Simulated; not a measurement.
# Charge state 0 of V_Al in Al2O3 (R-3c), part 2 of 2

Aim: the structure, spin and electronic states of V_Al in Al2O3 (R-3c) with charge 0. The model is a cell of 80 host atoms with 1 Al taken out.

Plane-wave PAW DFT, PBEsol; relaxation and single points of a defect supercell.

So far: The starting structure; Relaxation, PBEsol.

## (3) Single point

Level of this step: plane-wave PAW DFT, PBEsol; single point of a neutral defect supercell on the structure relaxed with PBEsol; PAW set soft_1.

The relaxed structure is kept and the sampling changed to a 2×2×2 shifted mesh. This run also reports how far each state near the gap is spread, and the spin density at the nuclei.

The sampling is now a 2×2×2 shifted mesh.

Contents of q0_M3.point/input.yaml:

```yaml
crystal:
  checkpoint: "../q0_M3.relax.run"
  host: checkpoint
basis:
  ecutwfc: 420
  xc_grid: 2
hamiltonian:
  xc: pbesol
  pseudopotentials: { kind: paw, paw: { folder: soft_1 }, xc_functional: pbe }
kpoints:
  mp_grid: { grid: [2, 2, 2], shift: [0.5, 0.5, 0.5] }
magnetization:
  spin_polarized: true
  initial_magnetization: 3
  spin_locking: { lock_magnetization: hard }
scf:
  occupations: { method: fermi_dirac, width: 0.01 }
  max_iter: 100
output:
  forces: true
  eigenvalues: true
  charged_corrections:
    epsilon: [3.29, 3.29, 3.26]
    static_epsilon: [9.66, 9.66, 11.75]
    defect_position: [0.426023, 0.426023, 0.426023]
  eigenstates: { localisation: true }
  populations: true
  efg: {}
checkpoint:
  read: "../q0_M3.relax.run"
  write: "../q0_M3.point.run"
  compress: false
  write_wavefunctions: false
  write_every: 100000
```

Run with:

```
$ dft run input.yaml --threads 4 --pin off --max-ram 7536MiB --backend cpu --events-out ev --progress --plain --runs-dir out
```

Numbers of over 12 decimals in the logs are rounded to 6 here.

Output:

```text
[...]
crystal.checkpoint: the structure is that of <dir>, a `relax` run, at its step 7: its result, under pbesol at a charge of 0 e; 79 atoms read, 0 with a starting moment; crystal.structure_sha256 for this input is
[...]
Crystal: 79 atoms, lattice volume = 684.717 Å³
Basis set: ecut = 420 eV, 13355 PW (Γ), exchange–correlation on 144×144×144 points (8 copies of the dense FFT grid, shifted against one another)
Bands: 271, of which v1, the nominal top of the filled ones, is band 191 counted from 1 (190 counted from 0)
Symmetry: 1 space group operations
[...]
k-points: 4 of 8 (time reversal used)
[...]
Stability of the state it starts from, as read at its close in the collinear treatment: not read negative (Ritz values of 1 − χ₀K, real part plus size of imaginary part, from 1.1 to 34, by its mixing steps under no symmetry); [...]
Starting moments: Σ|m| = 3 μB on 79 of 79 sites; this step starts from the density that it was given
[...]
SCF iter   1: F=—  HF=-43294.225636 eV  |F-HF|=—  |Δ(HF+E_count)|=         —  Δρ=2.11e-3 (↑2.29e-4 ↓2.11e-3)  dr2=2.38e-2  dr2_m=7.07e-3  M=3.000 μB ∫|m|=3.202 μB  β_m=0.30  ethr=6.29e-6  ⟨swp⟩=10.6  Hψ=16858  notcnv=0  defer=26
[...]
spin=Collinear: Kerker preconditioning applied to the charge; magnetization (m = ρ↑ − ρ↓) channel mixes plain (no charge-response kernel on spin).
SCF iter   2: F=—  HF=-43294.224883 eV  |F-HF|=—  |Δ(HF+E_count)|=   7.53e-4  Δρ=1.60e-3 (↑2.22e-4 ↓1.60e-3)  dr2=1.52e-2  dr2_m=4.14e-3  M=3.000 μB ∫|m|=3.201 μB  β_m=0.43  ethr=6.25e-6  ⟨swp⟩=1.8  Hψ=2718  notcnv=0  defer=29
[...]
SCF iter  21: F=-43294.224122 eV  HF=-43294.224122 eV  |F-HF|=4.22e-9  |Δ(HF+E_count)|=   2.55e-9  Δρ=3.88e-7 (↑2.88e-7 ↓3.88e-7)  dr2=6.04e-9  dr2_m=2.42e-10  M=3.000 μB ∫|m|=3.199 μB  ethr=1.62e-11  ⟨swp⟩=2.0  Hψ=3660  notcnv=0
SCF 1 converged in 21 iterations: F = -43294.224122 eV  dr2 = 6.04e-9
[...]
SCF converged after 21 iterations
[...]
Magnetization: 3.0000 μB (192.0000 up, 189.0000 down)
Absolute magnetization: 3.2005 μB (∫|ρ↑−ρ↓|, with the PAW one-centre terms)
[...]
Per-site moments (μB) at R_I (Å): [(-0.00202397, 0.778517), (-0.000163971, 0.767245), (4.966699106257841e-5, 0.766217), [... 76 left out ...]
Free energy (F): -43294.224122 eV
[...]
Internal energy: -43294.217777 eV  (E = F + TS)
E sigma→0 (E₀):  -43294.220949 eV
Entropy (-TS):   -0.006345 eV (-0.080 meV/atom)
Fermi energy:    7.468602 (↑ 10.397156, ↓ 7.468602) eV
[...]
--- Forces (eV/Å), atoms counted from 1 ---
  atom   1  Al     0.00417089     0.00306580     0.10093424
  atom   2  Al    -0.00489268     0.00338166    -0.00416469
  [... 14 atoms left out ...]
  atom  17  O     -0.01834244    -0.06184534     0.06125729
  [... 1 atom left out ...]
  atom  19  O     -0.03653965    -0.02317460    -0.07502204
  [... 4 atoms left out ...]
  atom  24  O     -0.05642589     0.01574635     0.06811786
  atom  25  O     -0.00609786     0.03599502    -0.08506901
  [... 6 atoms left out ...]
  atom  32  Al     0.02157139    -0.02345510     0.01415072
  [... 13 atoms left out ...]
  atom  46  O      0.06395380     0.01464687     0.07668373
  [... 1 atom left out ...]
  atom  48  O      0.03877323    -0.01560361    -0.07391381
  [... 3 atoms left out ...]
  atom  52  Al     0.02147316     0.02862485     0.02546154
  [... 9 atoms left out ...]
  atom  62  Al    -0.02462100    -0.00100906     0.00742914
  [... 17 atoms left out ...]
  max |Σ_I F_I| component: 9.36e-6 eV/Å
--- PAW observables at the nuclei: V_zz in 10²¹ V/m², potentials from the cell's mean, atoms counted from 1 ---
  atom   1  Al V_zz =    +0.364620   η = 0.0425   by run symmetry: allowed
            electrostatic potential = -1231.432060 V   contact ρ = 10081.424083 e/Å³   contact ρ_s (e/Å³): all electrons -0.107372, valence -0.109343
  [... 30 lines on atoms farther from the defect left out ...]
  atom  17  O  V_zz =    -2.099915   η = 0.6603   by run symmetry: allowed
[...]
atom  19  O  V_zz =    +7.513273   η = 0.5274   by run symmetry: allowed
[...]
atom  24  O  V_zz =    -2.121466   η = 0.6417   by run symmetry: allowed
[...]
atom  25  O  V_zz =    +7.428852   η = 0.5363   by run symmetry: allowed
[...]
atom  32  Al V_zz =    -0.514490   η = 0.9923   by run symmetry: allowed
[...]
atom  46  O  V_zz =    -2.308825   η = 0.7759   by run symmetry: allowed
[...]
atom  48  O  V_zz =    +7.510888   η = 0.5254   by run symmetry: allowed
[...]
atom  52  Al V_zz =    -0.519273   η = 0.9743   by run symmetry: allowed
[...]
atom  62  Al V_zz =    -0.520168   η = 0.9316   by run symmetry: allowed
[...]
--- Band table (eV; the first three rows and the last of 8) ---
[...]
[... further k-points left out ...]
--- Löwdin populations: 79 sites ---
  site symbol       q [e]    m [muB]
     0     Al      1.7453    -0.0128
     1     Al      1.7471    -0.0015
  [... 14 atoms left out ...]
    16      O      6.6801     0.2792
  [... 1 atom left out ...]
    18      O      6.6147     0.4261
  [... 4 atoms left out ...]
    23      O      6.6804     0.2785
    24      O      6.6164     0.4230
  [... 6 atoms left out ...]
    31     Al      1.7333    -0.0133
  [... 13 atoms left out ...]
    45      O      6.6759     0.2875
  [... 1 atom left out ...]
    47      O      6.6146     0.4266
  [... 3 atoms left out ...]
    51     Al      1.7333    -0.0134
  [... 9 atoms left out ...]
    61     Al      1.7332    -0.0135
  [... 17 atoms left out ...]
  spilling = 0.007817 (of n_electrons = 381.000000)
```

The job ended after 3.1 min (4 threads of Intel Xeon Platinum 8259CL at 2.50GHz (Skylake/Cascade Lake), shared host; peak memory 4 GiB; 11 min of CPU time).

Under PBEsol at a 2×2×2 shifted mesh the largest force component on this structure is 0.10 eV/Å, so it isn't at rest in these settings.

From eigenstates.tsv, first k-point; energies on the run's zero. The participation number counts the atoms that a state is spread over, of 79; bands count from 0.

```tsv
spin	band	energy (eV)	occupation	participation	largest share on	share
down	183	6.964	1.00	41.3	O75	0.04
down	184	7.035	1.00	47.7	O8	0.03
down	185	7.080	1.00	41.5	O5	0.05
down	186	7.086	1.00	20.3	O25	0.11
down	187	7.426	0.99	12.7	O24	0.15
down	188	7.468	0.52	11.5	O17	0.20
down	189	7.483	0.19	8.0	O46	0.23
down	190	7.684	0.00	7.4	O25	0.21
down	191	7.725	0.00	9.9	O48	0.18
down	192	13.674	0.00	77.7	O54	0.02
down	193	15.142	0.00	77.3	O14	0.02
up	186	6.921	1.00	43.6	O38	0.04
up	187	6.994	1.00	23.6	O46	0.10
up	188	7.023	1.00	38.5	O24	0.06
up	189	7.052	1.00	28.6	O17	0.06
up	190	7.141	1.00	41.5	O46	0.05
up	191	7.146	1.00	34.3	O24	0.08
up	192	13.641	0.00	77.9	O54	0.02
up	193	15.108	0.00	77.5	O14	0.02
up	194	16.124	0.00	65.8	Al41	0.02
up	195	16.342	0.00	58.0	O28	0.03
up	196	16.367	0.00	68.2	Al42	0.02
```

Valence electrons by atom (Löwdin), nearest atoms first, with the excess over far atoms of the same element, which can also hold differences between inequivalent host sites (the log counts sites from 0):

```tsv
atom	distance from the centre (Å)	electrons	excess
O48	2.02	6.615	-0.152
O19	2.02	6.615	-0.152
O25	2.03	6.616	-0.150
O17	2.12	6.680	-0.087
O24	2.12	6.680	-0.086
O46	2.13	6.676	-0.091
Al1	2.56	1.745	0.000
Al52	2.71	1.733	-0.012
```

The largest moments in the atoms' spheres: O48 0.34, O19 0.34, O25 0.34, O46 0.23, O17 0.22, O24 0.22 μB.

Isotropic hyperfine couplings from the contact spin densities (Fermi contact term with core polarisation, no dipolar part), the largest:

```tsv
atom	isotope	distance from the centre (Å)	contact spin density (e/Å³)	A (MHz)
O48	17O	2.02	0.240	-7.2
O25	17O	2.03	0.239	-7.2
O19	17O	2.02	0.239	-7.2
Al62	27Al	2.72	-0.119	-6.9
Al32	27Al	2.71	-0.118	-6.8
Al52	27Al	2.71	-0.118	-6.8
Al1	27Al	2.56	-0.107	-6.2
Al33	27Al	3.52	-0.0850	-4.9
Al53	27Al	3.51	-0.0850	-4.9
Al63	27Al	3.52	-0.0847	-4.9
```

From the caveats of place-levels on the PBEsol run of this state at a 2×2×2 shifted mesh, each cut to its opening words:

- charge 0 (3 μB): its displacements don't fall off away from the defect: farther atoms stand 0.014 Å off the host's places

## (4) Summary of results

| Item | Value |
| --- | --- |
| charge | 0 |
| total moment | 3.00 μB, locked in the input |
| energy gained in the first finished relaxation of this state as set up | 3.08 eV, from the randomly displaced start |
| largest displacement from the ideal sites | 0.17 Å |
| atoms nearest to the centre | O 2.02, O 2.02, O 2.03, O 2.12, O 2.12, O 2.13 Å |
| states at the filling edge | filled in part |
| largest moment in an atom's sphere | 0.34 μB on O48; 2 others come within a tenth of that |

In words: At charge 0 the cell relaxes by 3.08 eV from its start (a figure that depends in part on that start) in its first finished relaxation; after the last one (PBEsol) atoms stand up to 0.17 Å from the ideal sites. place-levels (PBEsol) holds charge 0 at 3 μB (lowest) and 1 μB (0.06 eV over the lowest), and puts (+1/0) at 0.00 eV (with band filling) and (0/−1) at 0.57 eV above the valence top, with a gap of 6.04 eV. The energy fell by 3.085 eV from the randomly displaced start; against the sites as typed, O48 ends farthest off, by 0.17 Å, once the mean shift is taken out. Under PBEsol at a 2×2×2 shifted mesh, some levels at the filling edge are filled in part, under a smearing of 0.01 eV. Keep in mind: PBEsol makes the gap too small and tends to spread out bound carriers; force components of up to 0.10 eV/Å remain in a run at the final settings.

[Logs are printed without paths, hosts, clocks, repeated set-up lines and the standing remarks that a program may print on its own settings, such as how far it seeks lower states.]

[Hosts, paths, dates, database ids (printed as entryN), source tags and the programs' standing remarks are cut or masked in the printed files.]

[A defect's name tells the site on which it was built; relaxed atoms can leave that site.]

[For some hosts the program warned that the k-mesh of the response run may be too coarse for force constants and the static dielectric constant; such warnings are not shown here.]
